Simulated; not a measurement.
# HfS2 (P-3m1): zone-centre modes under pressure, part 2 of 3

Wanted: Grüneisen parameters and pressure coefficients of the modes of HfS2 (P-3m1).

DFT PBE+D3(BJ), scalar-relativistic, plane waves, PAW; PAW set soft_1.

So far. Step 3 (Tight relaxation): The largest force component left is 0.69 meV/Å and the pressure is 0.006 GPa, within the tolerances set. The cell now holds 21.65 Å³/atom.

## 4. Zone-centre response at rest

The modes at rest are the reference of the series, and the response to a field gives the dielectric tensor and the Born charges.

File input.yaml:

```yaml
crystal:
  lattice:
    - [3.6060425997, 0.0, 0.0]
    - [-1.8030212998, 3.1229244985, 0.0]
    - [0.0, 0.0, 5.7679270065]
  atoms:
    - { symbol: S, position: [0.6666666667, 0.3333333333, 0.747524236] }
    - { symbol: S, position: [0.3333333333, 0.6666666667, 0.252475764] }
    - { symbol: Hf, position: [0.0, 0.0, 0.0] }
kpoints:
  mp_grid: { grid: [9, 9, 6] }
hamiltonian:
  xc: pbe
  dispersion: d3bj
  pseudopotentials: { kind: paw, paw: { folder: soft_1 } }
scf:
  occupations: { method: fixed }
output:
  eigenvalues: true
phonons:
  method: dfpt
  dielectric: true
  rigid_motions: translations
  raman: true
```

The run is started by

```sh
dft run input.yaml --threads 4 --pin off --max-ram 10240MiB --backend cpu --events-out ev --progress --plain --runs-dir out
```

Numbers of over 12 decimals in the logs are rounded to 6 here.

The log of the run:

```text
[...]
Crystal: 3 atoms, lattice volume = 64.955 Å³
Basis set: ecut = 420 eV, 1243 PW (Γ), exchange–correlation on 50×50×80 points (8 copies of the dense FFT grid, shifted against one another)
Bands: 23, of which v1, the nominal top of the filled ones, is band 19 counted from 1 (18 counted from 0)
Symmetry: 12 space group operations
k-points: 140 of 486 (irreducible under 2 space group operations, time reversal used)
[...]
SCF iter   1: F=—  HF=-17533.580217 eV  |F-HF|=—  |Δ(HF+E_count)|=         —  Δρ=6.16e-2  dr2=7.30e0  ethr=3.10e-3  ⟨swp⟩=4.8  Hψ=12676  notcnv=0  defer=259
[...]
SCF iter  12: F=-17532.006476 eV  HF=-17532.006476 eV  |F-HF|=1.09e-11  |Δ(HF+E_count)|=  2.76e-10  Δρ=2.82e-7  dr2=7.12e-11  ethr=1.00e-12  ⟨swp⟩=10.2  Hψ=24147  notcnv=0
SCF 1 converged in 12 iterations: F = -17532.006476 eV  dr2 = 7.12e-11
[...]
NSCF: frozen V_eff on 4 k-points
DFPT response loops at Γ: preconditioner auto → Resta (q_TF=auto, 2.495 Å⁻¹)  ε∞=8.2 (no band partly filled); β = 1.00, the filter's whole step (`scf.mixing.beta` (0.50) is not read by the response loops at its default; to damp them type it under 1.00, their step now; it binds the ground state too); Broyden in place of MSR1
── the response to a field inside a basis, on 12×12×8 k-points: an SCF that follows is theirs, and a resumed run solves both again ──
Bands: 20, of which v1, the nominal top of the filled ones, is band 19 counted from 1 (18 counted from 0)
k-points: 312
[...]
Eigensolver: Dense (312 Hₖ)
SCF iter   1: F=—  HF=-17532.002822 eV  |F-HF|=—  |Δ(HF+E_count)|=         —  Δρ=1.09e-4  dr2=4.08e-6  ethr=1.00e-1
[...]
SCF iter   7: F=-17532.002822 eV  HF=-17532.002822 eV  |F-HF|=1.46e-11  |Δ(HF+E_count)|=  1.35e-10  Δρ=1.27e-7  dr2=1.53e-11  ethr=1.00e-12
SCF 1 converged in 7 iterations: F = -17532.002822 eV  dr2 = 1.53e-11
[...]
WARN: field response: ε∞ stands inside a basis, on 12×12×8 points; the force constants stand on the 9×9×6 k-mesh, whose period is 13.21 times the interband length at k = (0.0000, 0.4444, 0.0000), direct gap 2.512 eV, under 14: take them and everything formed from them as unconverged, and compare with a denser kpoints.mp_grid
SCF converged after 12 iterations
Free energy (F): -17532.006476 eV
[...]
Internal energy: -17532.006476 eV  (E = F + TS)
E sigma→0 (E₀):  -17532.006476 eV
Fermi energy:    9.063645 eV
[...]
--- Band table (eV; the first three rows and the last of 140) ---
  k-point 0: bands = [... 15 lower, 6.1548, 8.8861, 8.8861, 9.0636, 10.9135, 10.9135, 11.4662, 14.2210]
  k-point 1: bands = [... 15 lower, 6.1682, 8.5594, 8.8401, 8.8401, 10.8995, 10.8995, 11.6042, 14.3464]
  k-point 2: bands = [... 15 lower, 6.1959, 7.5798, 8.7503, 8.7503, 10.8712, 10.8712, 11.7377, 14.6179]
  k-point 139: bands = [... 15 lower, 6.4167, 6.6567, 6.9634, 7.7636, 11.4214, 11.5065, 13.0678, 14.2794]
--- Phonons (Γ-DFPT): 4 representative perturbations + reference, on 140 of 486 k-points (Σ response iterations 15) ---
  k mesh reduced under 2 symmetry operations, with k and −k counted as one. Each operation leaves every solved perturbation unchanged. A smaller set is not considered because the run solves the response to a homogeneous field
  ASR residual: 9.418e-5 → 0.000e0 eV/Å²; symmetrization residual: 5.982e-5 eV/Å²
  pairwise dispersion correction: d3bj (s6 = 1.0, s8 = 0.7875, a1 = 0.4289, a2_bohr = 4.4407), with the weights of each atom's references fixed at the reference crystal's, and the forces and stress that the weights' published response gives there kept as a pressure on the atom's counted neighbours (hamiltonian.dispersion)
  ASR residual per site (eV/Å²): 9.42e-5 9.42e-5 8.40e-5
  Γ frequencies (cm⁻¹): 0.00 0.00 0.00 150.45 150.45 257.20 257.20 304.45 331.01
  ε∞ (high-frequency dielectric tensor):
       10.663202     0.000000    -0.000000
       -0.000000    10.663202     0.000000
       -0.000000     0.000000     5.794182
  ε⁰ (static dielectric tensor: ions relaxed, cell fixed):
       42.529867     0.000000    -0.000000
        0.000000    42.529867     0.000000
       -0.000000     0.000000     6.482696
  ε⁰ − ε∞ (ionic part):
       31.866666     0.000000    -0.000000
        0.000000    31.866666     0.000000
       -0.000000     0.000000     0.688515
  softest optical mode at Γ: 150.45 cm⁻¹; the repairs (sum rule, projections) moved no ω² at Γ by more than (2.32 cm⁻¹)²
  Born effective charges Z* (e; rows j = field, columns β = displacement):
    site 0:
        -3.35100   -0.00000    0.00000
        -0.00000   -3.35100    0.00000
        -0.00000   -0.00000   -0.99676
    site 1:
        -3.35100   -0.00000    0.00000
        -0.00000   -3.35100    0.00000
         0.00000   -0.00000   -0.99676
    site 2:
         6.70199    0.00000   -0.00000
         0.00000    6.70199   -0.00000
        -0.00000    0.00000    1.99351
  Z* charge neutrality: 1.702e-3 e pre-enforcement
  solved inside a basis spanned on kpoints, on 12×12×8 k-points transformed towards the longest dipole: ε∞ is read to err by 3.9e-2, Z* by 4.4e-2 e (field_mesh: kpoints solves on kpoints); Z* is corrected for what the basis lacks
  Raman tensors (in the event stream and the table raman_tensors.tsv): an entry may err by 1.4e-1 Å², one of the second-order susceptibility by 1.1e-19 pm/V (basis, points and sum rule); their sum over the sites missed zero by 7.105e-15 Å² ahead of its enforcement
  optical modes at Γ without the LO–TO term, one row a degenerate level:
      ω (cm⁻¹)  modes    IR ((D/Å)²/amu)  static Raman (Å⁴/amu)  depolarisation
        150.45      2            43.9343                 0.0000               —
        257.20      2             0.0000               136.6923           0.750
        304.45      1             1.9436                 0.0000               —
        331.01      1             0.0000              1355.1936           0.009
  optical modes at Γ + LO–TO along q̂ = [1.0000, 0.0000, 0.0000]:
      ω (cm⁻¹)  modes    IR ((D/Å)²/amu)  static Raman (Å⁴/amu)  depolarisation
        150.45      1            21.9672                 0.0000               —
        257.20      2             0.0000               136.6923           0.750
        300.47      1            21.9672                 0.0000               —
        304.45      1             1.9436                 0.0000               —
        331.01      1             0.0000              1355.1936           0.009
  optical modes at Γ + LO–TO along q̂ = [0.0000, 1.0000, 0.0000]:
      ω (cm⁻¹)  modes    IR ((D/Å)²/amu)  static Raman (Å⁴/amu)  depolarisation
        150.45      1            21.9672                 0.0000               —
        257.20      2             0.0000               136.6923           0.750
        300.47      1            21.9672                 0.0000               —
        304.45      1             1.9436                 0.0000               —
        331.01      1             0.0000              1355.1936           0.009
  optical modes at Γ + LO–TO along q̂ = [0.0000, 0.0000, 1.0000]:
      ω (cm⁻¹)  modes    IR ((D/Å)²/amu)  static Raman (Å⁴/amu)  depolarisation
        150.45      2            43.9343                 0.0000               —
        257.20      2             0.0000               136.6923           0.750
        322.03      1             1.9436                 0.0000               —
        331.01      1             0.0000              1355.1936           0.009
```

It took 12 min on 4 threads of Arm Neoverse V1, shared host; peak memory 2.9 GiB.

In the SCF lines HF is the Harris–Foulkes energy and dr2 the Hartree energy of the density residual, in eV; the loop may stop once dr2 is under the threshold and the program's other checks hold. Hψ counts applications of the Hamiltonian.

This step gave:

| Item | Value |
| --- | --- |
| sum-rule residual before enforcement | 9.42e-5 eV/Å² |
| miss of the charge sum rule | 0.001702 e |
| estimated error of the dielectric tensor | 0.03925 |
| estimated error of the Born charges | 0.04407 e |
| point group | -3m |
| highest optical mode at the zone centre (no LO-TO term) | 331.0 cm⁻¹ |
| lowest optical zone-centre mode | 150.4 cm⁻¹ |
| mean high-frequency dielectric constant | 9.040 |
| largest Born charge (third of the trace) | 5.133 e |
| mean static dielectric constant | 30.51 |
| top of the zone-centre spectrum with the field | 331.0 cm⁻¹ |

Without the LO-TO term. Patterns of degenerate modes are one choice out of their space. Modes at Γ, with each element's share of the kinetic energy:

```csv
mode,frequency (cm⁻¹),symmetry,S %,Hf %
1,0.0,acoustic,26,74
2,0.0,acoustic,26,74
3,0.0,acoustic,26,74
4,150.4,Eu,74,26
5,150.4,Eu,74,26
6,257.2,Eg,100,0
7,257.2,Eg,100,0
8,304.4,A2u,74,26
9,331.0,A1g,100,0
```

Displacements in mode 5 (150.4 cm⁻¹), the largest set to 1:
```
S1   0.00  1.00  0.00
S2   0.00  1.00  0.00
Hf3  0.00 -0.36  0.00
```

Displacements in mode 9 (331.0 cm⁻¹), the largest set to 1:
```
S1   0.00  0.00  1.00
S2   0.00  0.00 -1.00
Hf3  0.00  0.00  0.00
```

Optical modes at the zone centre, without and with the macroscopic field of the longitudinal modes; each column is sorted by frequency, so a row need not hold one and the same mode. Modes with and without the field, by row:

```csv
rank among optical modes,no field (cm⁻¹),"q along (1, 0, 0) (cm⁻¹)","q along (0, 0, 1) (cm⁻¹)"
1,150.4,150.4,150.4
2,150.4,257.2,150.4
3,257.2,257.2,257.2
4,257.2,300.5,257.2
5,304.4,304.4,322
6,331,331,331
```

Born charge (rows field, columns displacement) (e), principal values of the symmetric part by kind of site:

```csv
atom,atoms with these values,low,middle,high,mean
S1,2,-3.35,-3.35,-1.00,-2.57
Hf3,1,1.99,6.70,6.70,5.13
```

In full for Hf3:

```
6.70 0.00 0.00
0.00 6.70 0.00
0.00 0.00 1.99
```

High-frequency dielectric tensor:

```
10.66  0.00  0.00
 0.00 10.66  0.00
 0.00  0.00  5.79
```

Static dielectric tensor (ions relaxed, fixed cell):

```
42.53  0.00  0.00
 0.00 42.53  0.00
 0.00  0.00  6.48
```

Transverse modes. Infrared lines, with heights relative to the strongest:

```csv
position (cm⁻¹),label,relative intensity
150,Eu,100
257,Eg,0.0
304,A2u,4.4
331,A1g,0.0
```

Activity x (w_L - w)^4 (n + 1)/w, 532 nm, 300 K; the tensors are static ones, while 532 nm light lies above the computed direct gap, where resonance would change the heights; modes without the macroscopic field alone. Raman lines, with heights relative to the strongest:

```csv
position (cm⁻¹),label,relative intensity
150,Eu,0.0
257,Eg,15
304,A2u,0.0
331,A1g,100
```

Before it was imposed, the acoustic sum rule was missed by 9.4e-5 eV/Å² and the charge sum rule by 0.0017 e. Small misses are needed for a sound result but don't prove that mesh and cutoff are converged. The lowest optical mode is real, 150 cm⁻¹.

The log warns of the k mesh: “the force constants stand on the 9×9×6 k-mesh, whose period is 13.21 times the interband length at k = (0.0000, 0.4444, 0.0000), direct gap 2.512 eV, under 14: take them and everything formed from them as unconverged”. So the frequencies of this run count as unconverged too.

## 5. Relaxation of a member: 1.06 times the volume at rest

The cell is set to 1.06 times the volume at rest, and shape and atoms relax at that volume.

input.yaml, the sections that differ from step 4:

```yaml
crystal:
  lattice:
    - [3.6482026146, 0.0, 0.0]
    - [-1.8241013073, 3.1594361425, 0.0]
    - [0.0, 0.0, 5.9735076788]
  atoms:
    - { symbol: S, position: [0.6666666667, 0.3333333333, 0.7552559154] }
    - { symbol: S, position: [0.3333333333, 0.6666666667, 0.2447440846] }
    - { symbol: Hf, position: [0.0, 0.0, 0.0] }
scf:
  occupations: { method: gaussian, width: 0.02 }
output:
  forces: true
  stress: true
  eigenvalues: true
relax:
  adjacent_minimum: "off"
  f_tol: 0.001
  max_steps: 60
  cell: { stress_tol: 0.01, fix: [volume] }
# kpoints, hamiltonian: as in step 4
# phonons: removed
```

The log of the run:

```text
[...]
Crystal: 3 atoms, lattice volume = 68.852 Å³
Basis set: ecut = 420 eV, 1315 PW (Γ), exchange–correlation on 50×50×80 points (8 copies of the dense FFT grid, shifted against one another)
Bands: 23, of which v1, the nominal top of the filled ones, is band 19 counted from 1 (18 counted from 0)
Symmetry: 12 space group operations
[...]
k-points: 62 of 486
[...]
--- Relaxed structure (4 steps of the walk, 3 accepted, 1 SCFs on fresh bases) ---
[...]
cell:  # Å, volume = 68.8522 Å³
    - [3.631815, 0, 2.110301217625242e-18]
    - [-1.815908, 3.145244, -1.0551506088126208e-18]
    - [3.4553729218356103e-18, 0, 6.027536]
  atoms:
    - { symbol: S, position: [0.666667, 0.333333, 0.759200] }
    - { symbol: S, position: [0.333333, 0.666667, 0.240800] }
    - { symbol: Hf, position: [0, 0, 0.0] }
[key lines of the parts left out:]
SCF converged after 9 iterations
Free energy (F): -17531.988027 eV
Fermi energy:    8.573792 eV
P = ⅓ Tr σ = -1.3242 GPa (-13.242 kbar)
```

It took 8.9 s on 4 threads; peak memory 0.43 GiB; 33 s of CPU time.

Step by step:

```csv
step,energy less that of the first step (eV),largest force component (eV/Å),pressure (GPa),volume (Å³)
1,0.0000,0.2235,-2.74,68.85
2,0.0005,0.2777,-0.10,68.85
3,-0.0055,0.0226,-1.59,68.85
4,-0.0058,0.0005,-1.33,68.85
5*,-0.0058,0.0005,-1.32,68.85
```

Relaxation steps marked * repeat the geometry before them on a plane-wave basis chosen anew for their cell, so energy and pressure can jump there. Relaxation step 2 was tried and not accepted.

The run keeps the 12 symmetry operations that it works with, so distortions that break them were not tested.

```csv
"conventional cell, symmetrised",before,after,change
a (Å),3.648,3.632,-0.4 %
b (Å),3.648,3.632,-0.4 %
c (Å),5.974,6.028,+0.9 %
volume (Å³/atom),22.95,22.95,+0.0 %
```

The atoms that moved most (Å, as changes of fractional coordinates times the final cell):

```csv
atom,dx,dy,dz,length
S1,0.000,0.000,0.024,0.024
S2,0.000,0.000,-0.024,0.024
```

Final coordinates:

```xyz
3
Lattice="3.6318 0.0000 0.0000 -1.8159 3.1452 0.0000 0.0000 0.0000 6.0275" Properties=species:S:1:pos:R:3 pbc="T T T"
S     1.8159    1.0484    4.5761
S     0.0000    2.0968    1.4514
Hf    0.0000    0.0000    0.0000
```

Numbers from this step:

| Quantity | Value |
| --- | --- |
| pressure | -1.324 GPa |
| gap on the k-mesh | 1.137 eV |
| volume per atom | 22.95 Å³ |

The largest force component left is 0.48 meV/Å, at a pressure of -1.32 GPa.

[end of part 2 of 3]

[Logs are printed without paths, hosts, clocks, repeated set-up lines and the standing remarks that a program may print on its own settings, such as how far it seeks lower states.]

[Hosts, paths, dates, database ids (printed as entryN), source tags and the programs' standing remarks are cut or masked in the printed files.]
